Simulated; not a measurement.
## TiRu (Pm-3m): Grüneisen parameters

Wanted: mode Grüneisen parameters of TiRu (Pm-3m).

Main program and level: unnamed code; DFT PBEsol, scalar-relativistic, plane waves, PAW; PAW set soft_1.

**1. Set-up**

Symmetry: Pm-3m, No. 221, cubic system. The conventional cell has a = 3.046 Å, b = 3.046 Å, c = 3.046 Å, α = 90.00°, β = 90.00°, γ = 90.00°. Nearest to Ti lie 8 Ru at 2.64 Å. Ru has 8 Ti at 2.64 Å nearest. Farther neighbours are not listed.

**2. The dispersion**

The cell comes from relaxations at this level that are not shown. Stability and thermal properties need the whole zone. Linear response on a 4×4×4 q mesh gives force constants as far as a supercell of that size would.

Contents of input.yaml:

```yaml
crystal:
  lattice:
    - [3.0459098785, 0.0, 0.0]
    - [0.0, 3.0459098785, 0.0]
    - [0.0, 0.0, 3.0459098785]
  atoms:
    - { symbol: Ti, position: [0.5, 0.5, 0.5] }
    - { symbol: Ru, position: [0.0, 0.0, 0.0] }
kpoints:
  mp_grid: { grid: [16, 16, 16] }
hamiltonian:
  xc: pbesol
  pseudopotentials: { kind: paw, paw: { folder: soft_1 }, xc_functional: pbe }
scf:
  occupations: { method: methfessel_paxton, width: 0.2 }
output:
  eigenvalues: true
phonons:
  method: dfpt
  qmesh: [4, 4, 4]
  temperatures: { t_max: 1000, t_step: 50 }
  qpath:
    path:
      - [[0.0, 0.0, 0.0], [0.0, 0.5, 0.0], [0.5, 0.5, 0.0], [0.0, 0.0, 0.0], [0.5, 0.5, 0.5], [0.0, 0.5, 0.0]]
      - [[0.5, 0.5, 0.5], [0.5, 0.5, 0.0]]
    npoints: 10
```

On the command line:

```bash
dft run input.yaml --threads 4 --pin off --max-ram 10240MiB --backend cpu --events-out ev --progress --plain --runs-dir out
```

Numbers of over 12 decimals in the logs are rounded to 6 here.

The program printed:

```text
Engine: dft, x86_64-unknown-linux-gnu
Pseudopotentials: kind: paw
Pseudopotential: Ti, paw, valence charge 12, recommended cutoff 420 eV (normal), soft_1/Ti.paw
Pseudopotential: Ru, paw, valence charge 16, recommended cutoff 420 eV (normal), soft_1/Ru.paw
Functional definition: PBEsol
  exchange = pbesol_x
  correlation = pbesol_c
Crystal: 2 atoms, lattice volume = 28.259 Å³
Basis set: ecut = 420 eV, 515 PW (Γ), exchange–correlation on 48×48×48 points (8 copies of the dense FFT grid, shifted against one another)
Bands: 18, of which v1, the nominal top of the filled ones, is band 14 counted from 1 (13 counted from 0)
Symmetry: 48 space group operations
k-points: 165 of 4096
Non-local potential: Ti, projectors of the file, l = 0: 3, l = 1: 2, l = 2: 3, l = 3: 1
Non-local potential: Ru, projectors of the file, l = 0: 3, l = 1: 2, l = 2: 2, l = 3: 1
PAW form: soft (Blöchl's): semilocal exchange-correlation on the pseudo side does not see the compensation charge
PAW frozen core: Ti, regenerated for the run's functional, and the local potential with it (the file was generated under x = pbe(κ = 0.804, μ = 0.219515), c = pbe(β = 0.066725))
PAW frozen core: Ru, regenerated for the run's functional, and the local potential with it (the file was generated under x = pbe(κ = 0.804, μ = 0.219515), c = pbe(β = 0.066725))
PAW one-centre angular grid: Ti, 590 points (default); XC on 64 Gauss nodes
PAW one-centre angular grid: Ru, 590 points (default); XC on 64 Gauss nodes
Initial density: superposition of atomic densities (chi_scale 0.1, normalization cell, long waves kept (reshape's long-wave potential 0.00 eV rms))
Initial wavefunctions: pseudopotential atomic-orbital guess
Functional: x = pbesol(κ = 0.804, μ = 0.123457), c = pbesol(β = 0.046)
SCF iter   1: F=—  HF=-8296.466187 eV  |F-HF|=—  |Δ(HF+E_count)|=         —  Δρ=3.10e-1  dr2=4.52e1  ethr=3.10e-3  ⟨swp⟩=4.9  Hψ=25437  notcnv=0
automatic band count: the SCF goes on with 22 bands, as 18 were too few: they end inside the smearing window of the response
preconditioner: auto → none  [metal: Δε(μ)=0.013 eV  Ē_g=7.751 eV  σ=0.200 eV  W_gap=0.05  n_scr=6 (ndim 8)  ℏωp=24.2 eV  f_vac=0.000  D(μ)=1.22/eV (n_scr^D=6)  sad-step TF]
SCF iter   2: F=—  HF=-8294.453978 eV  |F-HF|=—  |Δ(HF+E_count)|=    2.01e0  S|Δr|=    0.00e0  Δρ=2.47e-1  dr2=2.93e1  ethr=3.10e-3  ⟨swp⟩=2.7  Hψ=7661  notcnv=0  defer=388
SCF iter   3: F=—  HF=-8292.038186 eV  |F-HF|=—  |Δ(HF+E_count)|=    2.42e0  S|Δr|=    0.00e0  Δρ=4.49e-2  dr2=1.04e0  ethr=3.10e-3  ⟨swp⟩=2.5  Hψ=6198  notcnv=0  defer=388
SCF iter   4: F=—  HF=-8291.964467 eV  |F-HF|=—  |Δ(HF+E_count)|=   7.37e-2  S|Δr|=    0.00e0  Δρ=1.13e-2  dr2=4.92e-2  ethr=3.10e-3  ⟨swp⟩=1.2  Hψ=4990  notcnv=0  defer=343
SCF iter   5: F=—  HF=-8291.958407 eV  |F-HF|=—  |Δ(HF+E_count)|=   6.06e-3  S|Δr|=    0.00e0  Δρ=1.95e-3  dr2=1.75e-3  ethr=1.76e-4  ⟨swp⟩=2.0  Hψ=3985  notcnv=0  defer=343
SCF iter   6: F=—  HF=-8291.958264 eV  |F-HF|=—  |Δ(HF+E_count)|=   1.43e-4  S|Δr|=    0.00e0  Δρ=2.39e-4  dr2=2.01e-5  ethr=6.23e-6  ⟨swp⟩=1.0  Hψ=3279  notcnv=0  defer=343
SCF iter   7: F=—  HF=-8291.958261 eV  |F-HF|=—  |Δ(HF+E_count)|=   2.94e-6  S|Δr|=    0.00e0  Δρ=5.08e-5  dr2=7.09e-7  ethr=7.18e-8  ⟨swp⟩=2.2  Hψ=4453  notcnv=0  defer=343
SCF iter   8: F=—  HF=-8291.958261 eV  |F-HF|=—  |Δ(HF+E_count)|=   8.51e-8  S|Δr|=    0.00e0  Δρ=1.09e-5  dr2=4.25e-8  ethr=2.53e-9  ⟨swp⟩=2.0  Hψ=5095  notcnv=0  defer=343
SCF iter   9: F=—  HF=-8291.958261 eV  |F-HF|=—  |Δ(HF+E_count)|=   4.82e-9  S|Δr|=    0.00e0  Δρ=9.24e-7  dr2=2.74e-10  ethr=1.52e-10  ⟨swp⟩=1.0  Hψ=3274  notcnv=0  defer=343
SCF iter  10: F=-8291.958261 eV  HF=-8291.958261 eV  |F-HF|=7.28e-12  |Δ(HF+E_count)|=  1.82e-11  S|Δr|=    0.00e0  Δρ=1.48e-7  dr2=8.04e-12  ethr=1.00e-12  ⟨swp⟩=9.2  Hψ=18714  notcnv=0
SCF 1 converged in 10 iterations: F = -8291.958261 eV  dr2 = 8.04e-12
  greatest PAW one-centre occupation: 1.000 electrons in one spin orbital (limit 2), on the Ru atom at site 1 (counted from 0), in its partial waves of l = 0
Initial density: read from a saved state, or passed on in memory by an earlier SCF of this step, an earlier step, the calling program or the single point that the run made first
iter 1 solved again at ethr=2.11e-9 eV; its pass at ethr=3.10e-3 eV (dr2=5.92e-7 eV) is discarded
SCF iter   1: F=—  HF=-8291.958261 eV  |F-HF|=—  |Δ(HF+E_count)|=         —  Δρ=8.47e-7  dr2=3.60e-10  ethr=2.11e-9  ⟨swp⟩=4.0  Hψ=22261  notcnv=0
preconditioner: auto → none  [metal: Δε(μ)=0.025 eV  Ē_g=4.549 eV  σ=0.200 eV  W_gap=0.11  n_scr=6 (ndim 8)  ℏωp=24.2 eV  f_vac=0.000  D(μ)=0.59/eV (n_scr^D=0)]
SCF iter   2: F=—  HF=-8291.958261 eV  |F-HF|=—  |Δ(HF+E_count)|=   5.53e-8  S|Δr|=    0.00e0  Δρ=4.36e-7  dr2=9.15e-11  ethr=1.29e-12  ⟨swp⟩=2.6  Hψ=4874  notcnv=0
SCF iter   3: F=—  HF=-8291.958261 eV  |F-HF|=—  |Δ(HF+E_count)|=  5.46e-12  S|Δr|=    0.00e0  Δρ=2.23e-7  dr2=2.50e-11  ethr=1.00e-12  ⟨swp⟩=1.0  Hψ=2970  notcnv=0
SCF iter   4: F=-8291.958261 eV  HF=-8291.958261 eV  |F-HF|=7.28e-12  |Δ(HF+E_count)|=  1.82e-12  S|Δr|=    0.00e0  Δρ=1.41e-7  dr2=9.92e-12  ethr=1.00e-12  ⟨swp⟩=1.6  Hψ=3798  notcnv=0
SCF 2 converged in 4 iterations: F = -8291.958261 eV  dr2 = 9.92e-12
phonons: the bands overlap, so this run is a metal and interpolates without the dipole-dipole term. If the crystal is really an insulator or semiconductor, its LO-TO splitting is missing
NSCF: frozen V_eff on 165 k-points
NSCF: frozen V_eff on 405 k-points
DFPT response loops at q = (0, 0, 0) (fractional): preconditioner auto → Kerker (q_TF=auto, 2.724 Å⁻¹) (partly filled bands, converged f_vac=0.000); β = 1.00, the filter's whole step (`scf.mixing.beta` (0.50) is not read by the response loops under this deck's `scf.mixing.preconditioner`; to damp them name `kerker` or `kerker_dos`, under which they read `scf.mixing.beta`, and type it under 1.00, their step now; both keys bind the ground state too); Broyden in place of MSR1
NSCF: frozen V_eff on 2592 k-points
DFPT response loops at q = (0, 0, 0.25) (fractional): mixed as the last ones told, above
NSCF: frozen V_eff on 1458 k-points
DFPT response loops at q = (0, 0, -0.5) (fractional): mixed as the last ones told, above
NSCF: frozen V_eff on 4608 k-points
DFPT response loops at q = (0, 0.25, 0.25) (fractional): mixed as the last ones told, above
NSCF: frozen V_eff on 2592 k-points
DFPT response loops at q = (0, 0.25, -0.5) (fractional): mixed as the last ones told, above
NSCF: frozen V_eff on 1458 k-points
DFPT response loops at q = (0, -0.5, -0.5) (fractional): mixed as the last ones told, above
NSCF: frozen V_eff on 4352 k-points
DFPT response loops at q = (0.25, 0.25, 0.25) (fractional): mixed as the last ones told, above
NSCF: frozen V_eff on 4608 k-points
DFPT response loops at q = (0.25, 0.25, -0.5) (fractional): mixed as the last ones told, above
NSCF: frozen V_eff on 2592 k-points
DFPT response loops at q = (0.25, -0.5, -0.5) (fractional): mixed as the last ones told, above
NSCF: frozen V_eff on 810 k-points
DFPT response loops at q = (-0.5, -0.5, -0.5) (fractional): mixed as the last ones told, above
SCF converged after 10 iterations
Stability not checked: this state was not tested for a lower state beside it, because cold or Methfessel-Paxton smearing, or corrected tetrahedra, fill the levels in a way that the test cannot read (fill_not_monotonic; see scf.lower_state_search)
Free energy (F): -8291.958261 eV
Harris-Foulkes:  -8291.958261 eV  (|F-HF|=7.28e-12)
Internal energy: -8291.957361 eV  (E = F + TS)
E sigma→0 (E₀):  -8291.958036 eV
Entropy (-TS):   -0.000901 eV (-0.450 meV/atom)
Fermi energy:    19.489185 eV
--- Per-component energies (eV) ---
  E_band       = -203.619873
  E_kinetic    = 742.799873
  E_local      = -2114.954662  (includes V_loc(G=0)·N_el)
  E_nonlocal   = 476.745890
  E_hartree    = 756.949529
  E_xc         = -285.817182
  E_vxc        = -361.469727  (∫ρ·V_xc dr)
  E_paw        = -4457.482823  (= ΣΔE_a)
  E_vpaw       = -460.640886  (= ΣTr[D̂ρ^β])
  E_aug_tail   = 0.000573  (compensation charges beyond the density's cutoff)
  E_ewald      = -3410.591240
  E_core_change = 0.392681  (= ΣΔE_core)
  E_smearing   = -0.000901  (= −TS)
  E_closure    = 0.000000  (closes the sum)
  Σ components = -8291.958261   (vs F -8291.958261, Δ=0.00e0)
--- Band table (eV; the first three rows and the last of 165) ---
  k-point 0: bands = [... 10 lower, 14.3740, 17.9562, 17.9562, 17.9562, 21.0375, 21.0375, 22.8421, 22.8421, ... 4 higher]
  k-point 1: bands = [... 10 lower, 14.4367, 17.9428, 17.9428, 17.9837, 20.9597, 21.0655, 22.6868, 22.6868, ... 4 higher]
  k-point 2: bands = [... 10 lower, 14.6183, 17.9061, 17.9061, 18.0647, 20.7347, 21.1455, 22.2906, 22.2906, ... 4 higher]
  k-point 164: bands = [... 10 lower, 15.9616, 18.0058, 18.0058, 18.0058, 20.0768, 20.0768, 22.4862, 22.4862, ... 4 higher]
--- Phonons (Γ-DFPT): 2 representative perturbations + reference (Σ response iterations 6) ---
  ASR residual: 7.423e-5 → 0.000e0 eV/Å²; symmetrization residual: 7.097e-6 eV/Å²
  ASR residual per site (eV/Å²): 7.42e-5 6.47e-5
  Γ frequencies (cm⁻¹): 0.00 0.00 0.00 229.86 229.86 229.86
--- Phonons (arbitrary-q DFPT): 10 irreducible q on the 4×4×4 mesh ---
  q = [0.0000, 0.0000, 0.0000] (star 1, of the zone-centre solve; hermiticity 2.25e-6, symmetrization 1.32e-12): -0.00 -0.00 0.00 229.86 229.86 229.86
  q = [0.0000, 0.0000, 0.2500] (star 6, 4 solved perturbations in 4032 linear systems a pass and spin channel, the states on 1296 of 4096 k-point pairs; hermiticity 8.81e-7, symmetrization 3.40e-13): 89.05 89.05 165.24 219.59 219.59 310.63
  q = [0.0000, 0.0000, -0.5000] (star 3, 4 solved perturbations in 2268 linear systems a pass and spin channel, the states on 729 of 4096 k-point pairs; hermiticity 2.70e-14, symmetrization 1.44e-13): 168.07 168.07 171.17 171.17 222.34 379.93
  q = [0.0000, 0.2500, 0.2500] (star 12, 4 solved perturbations in 7056 linear systems a pass and spin channel, the states on 2304 of 4096 k-point pairs; hermiticity 9.94e-7, symmetrization 4.29e-14): 121.86 140.16 195.66 208.91 264.83 292.57
  q = [0.0000, 0.2500, -0.5000] (star 12, 6 solved perturbations on 1296 of 4096 k-point pairs; hermiticity 5.50e-7, symmetrization 1.52e-14): 168.53 184.75 191.95 196.67 253.12 332.68
  q = [0.0000, -0.5000, -0.5000] (star 3, 4 solved perturbations in 2268 linear systems a pass and spin channel, the states on 729 of 4096 k-point pairs; hermiticity 5.59e-7, symmetrization 1.02e-13): 169.27 192.45 204.37 204.37 294.31 294.31
  q = [0.2500, 0.2500, 0.2500] (star 8, 2 solved perturbations on 2176 of 4096 k-point pairs; hermiticity 7.65e-7, symmetrization 7.86e-13): 165.55 165.55 203.71 260.11 260.11 279.07
  q = [0.2500, 0.2500, -0.5000] (star 12, 4 solved perturbations in 7056 linear systems a pass and spin channel, the states on 2304 of 4096 k-point pairs; hermiticity 2.26e-7, symmetrization 1.05e-13): 194.45 200.24 202.48 234.83 255.72 307.47
  q = [0.2500, -0.5000, -0.5000] (star 6, 4 solved perturbations in 4032 linear systems a pass and spin channel, the states on 1296 of 4096 k-point pairs; hermiticity 4.34e-7, symmetrization 1.38e-13): 206.47 213.49 213.49 244.83 291.76 291.76
  q = [-0.5000, -0.5000, -0.5000] (star 1, 2 solved perturbations on 405 of 4096 k-point pairs; hermiticity 5.48e-14, symmetrization 1.61e-13): 228.65 228.65 228.65 277.58 277.58 277.58
  sum rule: each row above includes the acoustic sum rule's correction from the zone centre's row sums; it moved no ω² by more than (0.65 cm⁻¹)²
  mesh force constants: q→R imaginary residual 1.10e-18; ASR residual 7.423e-5 → 0.000e0 eV/Å²; symmetrization residual 8.882e-15 eV/Å²
  interpolated dispersion: 62 rows × 6 modes
  density of states and harmonic sums: on the 20×20×20 q-mesh, interpolated from the force constants of a 4×4×4 supercell (no non-analytic term)
  largest difference from the sums on the solved wave vectors: F 1.08e-2 eV, S 1.48e-5 and C_V 4.01e-6 eV/K
  zero-point energy: 0.080999 eV/cell   skipped modes (ω ≤ 0): 3   left out of the sums: 6.25e-5 of the cell's modes: C_V's classical limit lies that fraction below 3 k_B per atom; for a crystal, a wire or a layer, F and S can be off by more, and a phonons.interpolated_qmesh denser along its periods is the remedy for the sampling
```

Run time: 3.3 min. Hardware: 4 threads of AMD EPYC 9R45, shared host; peak memory 3.4 GiB; 12 min of CPU time.

Reading the cycles: dr2 is the Hartree energy of the density residual (eV), the measure of convergence; HF is the Harris–Foulkes estimate of the energy, which meets the free energy F at convergence.

This step gave:

```
volume per atom                                         : 14.13 Å³
gap on the k-mesh                                       : 0 eV
sum-rule residual before enforcement                    : 7.42e-5 eV/Å²
lowest frequency on the path                            : 0 cm⁻¹
point group                                             : m-3m
highest frequency on the path or at a solved wavevector : 379.9 cm⁻¹
mean frequency                                          : 217.8 cm⁻¹
Debye temperature (second moment)                       : 419 K
logarithmic mean frequency                              : 208.7 cm⁻¹
highest optical mode at the zone centre (no LO-TO term) : 229.9 cm⁻¹
lowest optical zone-centre mode                         : 229.9 cm⁻¹
lowest mode on the q mesh (acoustic modes at Γ apart)   : 89.05 cm⁻¹
zero-point energy per atom                              : 40.5 meV
heat capacity at 300 K                                  : 22.68 J/(mol atoms K)
vibrational entropy at 300 K                            : 26.10 J/(mol atoms K)
```

Frequencies (cm⁻¹) solved at each irreducible wavevector; negative means imaginary. Frequencies by wavevector, by row:

| q in reciprocal lattice units | star | mode 1 | mode 2 | mode 3 | mode 4 | mode 5 | mode 6 |
| --- | --- | --- | --- | --- | --- | --- | --- |
| 0 0 0 | 1 | 0 | 0 | 0 | 229.9 | 229.9 | 229.9 |
| 0 0 0.25 | 6 | 89 | 89 | 165.2 | 219.6 | 219.6 | 310.6 |
| 0 0 -0.5 | 3 | 168.1 | 168.1 | 171.2 | 171.2 | 222.3 | 379.9 |
| 0 0.25 0.25 | 12 | 121.9 | 140.2 | 195.7 | 208.9 | 264.8 | 292.6 |
| 0 0.25 -0.5 | 12 | 168.5 | 184.8 | 191.9 | 196.7 | 253.1 | 332.7 |
| 0 -0.5 -0.5 | 3 | 169.3 | 192.4 | 204.4 | 204.4 | 294.3 | 294.3 |
| 0.25 0.25 0.25 | 8 | 165.6 | 165.6 | 203.7 | 260.1 | 260.1 | 279.1 |
| 0.25 0.25 -0.5 | 12 | 194.4 | 200.2 | 202.5 | 234.8 | 255.7 | 307.5 |
| 0.25 -0.5 -0.5 | 6 | 206.5 | 213.5 | 213.5 | 244.8 | 291.8 | 291.8 |
| -0.5 -0.5 -0.5 | 1 | 228.7 | 228.7 | 228.7 | 277.6 | 277.6 | 277.6 |

Symmetry leaves 10 wavevectors to solve. The lowest mode among them, the acoustic zeros apart, lies at q = (0, 0, 0.25) and is real, 89.0 cm⁻¹.

**3. Relaxing at another volume, volume ratio 0.97**

The volume is scaled by 0.97 and held; symmetry leaves nothing to relax, so this is a single point. The modes can then be followed against volume.

input.yaml, the sections that differ from step 2:

```yaml
crystal:
  lattice:
    - [3.0151410084, 0.0, 0.0]
    - [0.0, 3.0151410084, 0.0]
    - [0.0, 0.0, 3.0151410084]
  atoms:
    - { symbol: Ti, position: [0.5, 0.5, 0.5] }
    - { symbol: Ru, position: [0.0, 0.0, 0.0] }
output:
  forces: true
  stress: true
  eigenvalues: true
# kpoints, hamiltonian, scf: as in step 2
# phonons: removed
```

The program printed:

```text
[...]
Crystal: 2 atoms, lattice volume = 27.411 Å³
Basis set: ecut = 420 eV, 515 PW (Γ), exchange–correlation on 48×48×48 points (8 copies of the dense FFT grid, shifted against one another)
Bands: 18, of which v1, the nominal top of the filled ones, is band 14 counted from 1 (13 counted from 0)
Symmetry: 48 space group operations
[...]
k-points: 165 of 4096
[...]
--- Band table (eV; the first three rows and the last of 165) ---
  k-point 0: bands = [... 10 lower, 14.8642, 18.6085, 18.6085, 18.6085, 21.8053, 21.8053, 23.6976, 23.6976]
  k-point 1: bands = [... 10 lower, 14.9307, 18.5946, 18.5946, 18.6371, 21.7227, 21.8351, 23.5342, 23.5342]
  k-point 2: bands = [... 10 lower, 15.1236, 18.5567, 18.5567, 18.7214, 21.4840, 21.9201, 23.1179, 23.1179]
  k-point 164: bands = [... 10 lower, 16.5691, 18.6686, 18.6686, 18.6686, 20.8328, 20.8328, 23.3191, 23.3191]
[key lines of the parts left out:]
SCF converged after 8 iterations
Free energy (F): -8291.938663 eV
Fermi energy:    20.211358 eV
P = ⅓ Tr σ = 7.5987 GPa (75.987 kbar)
```

Run time: 0.66 s. Hardware: 4 threads; peak memory 0.42 GiB; 2.1 s of CPU time.

Numbers from this step:

| Item | Value |
| --- | --- |
| pressure | 7.599 GPa |
| volume per atom | 13.71 Å³ |

The run ends at a pressure of 7.60 GPa.

[end of part 1 of 2]

[Logs are printed without paths, hosts, clocks, repeated set-up lines and the standing remarks that a program may print on its own settings, such as how far it seeks lower states.]

[Hosts, paths, dates, database ids (printed as entryN), source tags and the programs' standing remarks are cut or masked in the printed files.]
